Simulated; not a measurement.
# Bands by layer and vacuum level of the (100) face of bcc K (6-atom slab)

Wanted: the bands by layer, the work function or ionisation potential, and valence spectra of the (100) face of bcc K (6-atom slab).

Main program and level: unnamed code; DFT, PBEsol, plane-wave PAW, default files, scalar-relativistic.

## (1) Starting point

The cell holds 6 atoms: 6 K. Its edges and angles: a = 5.225 Å, b = 5.225 Å, c = 26.062 Å, α = 90.0°, β = 90.0°, γ = 90.0°. It derives from K. How the cell was made: stoichiometric; both faces alike. Regions: L1, 1 atom (1 K); L2, 1 atom (1 K); L3, 1 atom (1 K); rest, 3 atoms (3 K). Vacuum lies along c.

## (2) Relaxing the atoms

Levels and vacuum steps follow bond lengths, so the atoms are relaxed first. 2 atoms are held to stand for the bulk.

input.yaml

```yaml
crystal:
  lattice:
    - [5.225, 0.0, 0.0]
    - [0.0, 5.225, 0.0]
    - [0.0, 0.0, 26.0625]
  atoms:
    - { symbol: K, position: [1.0, 1.0, 0.75059952] }
    - { symbol: K, position: [0.5, 0.5, 0.650359712] }
    - { symbol: K, position: [1.0, 1.0, 0.550119904] }
    - { symbol: K, position: [0.5, 0.5, 0.449880096] }
    - { symbol: K, position: [1.0, 1.0, 0.349640288] }
    - { symbol: K, position: [0.5, 0.5, 0.24940048] }
kpoints:
  mp_grid: { grid: [6, 6, 1] }
scf:
  occupations: { method: fermi_dirac, width: 0.05 }
  n_extra_bands: 8
hamiltonian:
  xc: pbesol
  pseudopotentials: { kind: paw }
output:
  forces: true
  write_potential: true
  volumetric_format: []
relax:
  f_tol: 0.03
  max_steps: 45
  constraints: [{ sites: [2, 3] }]
```

On the command line:

```sh
$ dft run input.yaml --threads 4 --pin off --max-ram 10240MiB --backend cpu --events-out ev --progress --plain --runs-dir out
```

Numbers of over 12 decimals in the logs are rounded to 6 here.

The program printed:

```text
scf.n_extra_bands = 8 over 27 filled bands (N_el = 54.0): the run solves 35 bands
Engine: dft, x86_64-unknown-linux-gnu
Pseudopotentials: kind: paw
Pseudopotential: K, paw, valence charge 9, recommended cutoff 420 eV (normal), K.paw
Functional definition: PBEsol
  exchange = pbesol_x
  correlation = pbesol_c
Crystal: 6 atoms, lattice volume = 711.523 Å³
Basis set: ecut = 420 eV, 13983 PW (Γ), exchange–correlation on 72×72×360 points (8 copies of the dense FFT grid, shifted against one another)
Bands: 35, of which v1, the nominal top of the filled ones, is band 27 counted from 1 (26 counted from 0)
Symmetry: 16 space group operations
Space group: P4/nmm (ITA 129), of the structure as read, at distance tolerance 8.9e-5 Å
k-points: 10 of 36
Non-local potential: K, projectors of the file, l = 0: 3, l = 1: 2, l = 2: 2
PAW form: soft (Blöchl's): semilocal exchange-correlation on the pseudo side does not see the compensation charge
PAW frozen core: K, regenerated for the run's functional, and the local potential with it (the file was generated under x = pbe(κ = 0.804, μ = 0.219515), c = pbe(β = 0.066725))
PAW one-centre angular grid: K, 110 points (default); XC on 64 Gauss nodes
Initial density: superposition of atomic densities (neutral atoms: chi_scale 0, normalization atom), corrected by the library's trained network
Initial wavefunctions: pseudopotential atomic-orbital guess
Functional: x = pbesol(κ = 0.804, μ = 0.123457), c = pbesol(β = 0.046)
SCF iter   1: F=—  HF=-9095.766689 eV  |F-HF|=—  |Δ(HF+E_count)|=         —  Δρ=9.54e-4  dr2=9.76e-3  ethr=1.77e-3  ⟨swp⟩=11.7  Hψ=1909  notcnv=0
preconditioner: auto → LDOS  [metal: Δε(μ)=0.117 eV  Ē_g=1.950 eV  σ=0.050 eV  W_gap=0.44  n_scr=78 (ndim 8)  ℏωp=3.4 eV  f_vac=0.349  D(μ)=3.87/eV (n_scr^D=8)  β→1.0]
SCF iter   2: F=—  HF=-9095.768723 eV  |F-HF|=—  |Δ(HF+E_count)|=   2.03e-3  Δρ=4.06e-4  dr2=1.77e-3  ethr=1.81e-5  ⟨swp⟩=2.7  Hψ=736  notcnv=0  defer=1
SCF iter   3: F=—  HF=-9095.768520 eV  |F-HF|=—  |Δ(HF+E_count)|=   2.03e-4  Δρ=1.60e-4  dr2=2.93e-4  ethr=3.29e-6  ⟨swp⟩=2.0  Hψ=595  notcnv=0  defer=1
SCF iter   4: F=—  HF=-9095.768481 eV  |F-HF|=—  |Δ(HF+E_count)|=   3.92e-5  Δρ=7.33e-5  dr2=4.49e-5  ethr=5.43e-7  ⟨swp⟩=2.0  Hψ=496  notcnv=0  defer=1
iter 5 did not close the SCF: its close was put off for the readings that it lacked (scf_convergence_deferred on its scf_iter line)
SCF iter   5: F=-9095.768472 eV  HF=-9095.768473 eV  |F-HF|=4.96e-7  |Δ(HF+E_count)|=   8.07e-6  Δρ=1.14e-5  dr2=2.98e-6  ethr=8.32e-8  ⟨swp⟩=2.6  Hψ=632  notcnv=0  defer=1
SCF iter   6: F=-9095.768473 eV  HF=-9095.768473 eV  |F-HF|=2.32e-8  |Δ(HF+E_count)|=   6.95e-9  Δρ=2.76e-6  dr2=1.77e-7  ethr=5.52e-9  ⟨swp⟩=10.0  Hψ=2511  notcnv=0
SCF 1 converged in 6 iterations: F = -9095.768473 eV  dr2 = 1.77e-7
  greatest PAW one-centre occupation: 0.987 electrons in one spin orbital (limit 2), on the K atom at site 4 (counted from 0), in its partial waves of l = 0
relax step   1: F+E_penalty+E_count = -9095.76847283 eV  Δ(F+E_penalty+E_count) = +0.000e0 eV  max|allowed force component| = 1.631e-2 eV/Å  Δτ_max = 0.0000 Å  (6 SCF iters, dr2 threshold 2.25e-5 eV, accepted)
Initial density: handed on by an earlier stage of this run
Initial wavefunctions: those handed on with the density
iter 1 solved again at ethr=3.27e-10 eV; its pass at ethr=3.10e-3 eV (dr2=1.76e-7 eV) is discarded
SCF iter   1: F=—  HF=-9095.768455 eV  |F-HF|=—  |Δ(HF+E_count)|=         —  Δρ=2.73e-6  dr2=1.76e-7  ethr=3.27e-10  ⟨swp⟩=1.2  Hψ=942  notcnv=0  defer=1
preconditioner: auto → LDOS  [metal: Δε(μ)=0.104 eV  Ē_g=1.945 eV  σ=0.050 eV  W_gap=0.41  n_scr=78 (ndim 8)  ℏωp=3.4 eV  f_vac=0.351  D(μ)=4.01/eV (n_scr^D=8)  β→1.0]
SCF iter   2: F=-9095.768473 eV  HF=-9095.768473 eV  |F-HF|=4.03e-9  |Δ(HF+E_count)|=   1.77e-5  Δρ=1.60e-6  dr2=3.14e-8  ethr=1.85e-10  ⟨swp⟩=7.1  Hψ=2247  notcnv=0
SCF 2 converged in 2 iterations: F = -9095.768473 eV  dr2 = 3.14e-8
relax step   2: F+E_penalty+E_count = -9095.76847285 eV  Δ(F+E_penalty+E_count) = -2.108e-8 eV  max|allowed force component| = 1.632e-2 eV/Å  Δτ_max = 0.0000 Å  (2 SCF iters, accepted)
NSCF: frozen V_eff on 10 k-points
the band table was solved once a step of the walk had ended and its energy, with any forces and stress, was formed, with the checks that follow a solve (1780 applications of the Hamiltonian). They found nothing against the state; the energy, forces and stress were not computed again (output.eigenvalues in the input reference)
WARN: The output density's exchange-correlation potential varies sharply where the density is thin. Do not read a vacuum level from v_tot or v_xc, or from such a field of the output density. On a cell that repeats whose density bears no net charge and no dipole along the vacuum's axis use v_es (v_loc + v_h of the components); under efield.dipole_correction with no amplitude use v_es + v_field, which holds any externa [...]
SCF converged after 2 iterations
Free energy (F): -9095.768473 eV
Harris-Foulkes:  -9095.768473 eV  (|F-HF|=4.03e-9)
Internal energy: -9095.735242 eV  (E = F + TS)
E sigma→0 (E₀):  -9095.751858 eV
Entropy (-TS):   -0.033231 eV (-5.538 meV/atom)
Fermi energy:    0.267465 eV
--- Per-component energies (eV) ---
  E_band       = -937.747448
  E_kinetic    = 1510.828739
  E_local      = -11399.003719  (includes V_loc(G=0)·N_el)
  E_nonlocal   = 82.884240
  E_hartree    = 5006.526713
  E_xc         = -791.116202
  E_vxc        = -969.058679  (∫ρ·V_xc dr)
  E_paw        = -4570.836406  (= ΣΔE_a)
  E_vpaw       = -176.446085  (= ΣTr[D̂ρ^β])
  E_aug_tail   = -0.000020  (compensation charges beyond the density's cutoff)
  E_ewald      = 1064.334102
  E_core_change = 0.647311  (= ΣΔE_core)
  E_smearing   = -0.033231  (= −TS)
  E_closure    = -0.000000  (closes the sum)
  Σ components = -9095.768473   (vs F -9095.768473, Δ=0.00e0)
--- Forces (eV/Å), atoms counted from 1 ---
  atom   1  K      0.00000000     0.00000000    -0.00137922
  atom   2  K      0.00000000     0.00000000    -0.01631963
  atom   3  K     -0.00000000     0.00000000     0.01811915
  atom   4  K     -0.00000000     0.00000000    -0.01811915
  atom   5  K     -0.00000000     0.00000000     0.01631963
  atom   6  K     -0.00000000     0.00000000     0.00137922
  max |Σ_I F_I| component: 1.08e-18 eV/Å
--- Band table (eV; the first three rows and the last of 10) ---
  k-point 0: bands = [... 23 lower, -15.2029, -1.8075, -1.4426, -0.8819, -0.1648, 0.5538, 1.2682, 1.7818, ... 4 higher]
  k-point 1: bands = [... 23 lower, -15.2041, -1.6326, -1.2725, -0.7193, -0.0117, 0.6956, 1.3817, 1.6564, ... 4 higher]
  k-point 2: bands = [... 23 lower, -15.2065, -1.1234, -0.7776, -0.2479, 0.4282, 0.6661, 0.9635, 1.1068, ... 4 higher]
  k-point 9: bands = [... 23 lower, -15.2083, 0.8409, 0.8409, 1.0368, 1.0368, 1.2088, 1.2088, 1.2453, ... 4 higher]
--- Relaxed structure (2 steps of the walk, 2 accepted, 0 SCFs on fresh bases) ---
  F+E_penalty+E_count = -9095.76847285 eV   max|allowed force component| = 1.632e-2 eV/Å
  atoms:
    - { symbol: K, position: [1.0, 1.0, 0.750600] }
    - { symbol: K, position: [0.5, 0.5, 0.650359712] }
    - { symbol: K, position: [1.0, 1.0, 0.550120] }
    - { symbol: K, position: [0.5, 0.5, 0.449880] }
    - { symbol: K, position: [1.0, 1.0, 0.349640] }
    - { symbol: K, position: [0.5, 0.5, 0.249400] }
```

Run time: 9.6 s. Hardware: 4 threads of Intel Xeon Platinum 8488C (Sapphire Rapids), shared host; peak memory 1 GiB; 33 s of CPU time.

Hardly anything moved in the relaxation; the energy changed by under 0.2 meV an atom.

This step gave:

| Quantity | Value |
| --- | --- |
| free energy | -9095.7685 eV |
| energy at zero smearing | -9095.7519 eV |
| smearing term TS | 0.03323 eV |
| Fermi energy | 0.2675 eV |
| symmetry operations | 16 |
| work function, upper face | 2.237 eV |
| work function, lower face | 2.237 eV |

(Part 1 of 3 ends here.)

[Logs are printed without paths, hosts, clocks, repeated set-up lines and the standing remarks that a program may print on its own settings, such as how far it seeks lower states.]

[Hosts, paths, dates, database ids (printed as entryN), source tags and the programs' standing remarks are cut or masked in the printed files.]

[Maps of the electrostatic potential energy from the program leave out the sawtooth potential of an applied field or a dipole correction, so their vacuum need not be flat; work functions include it.]
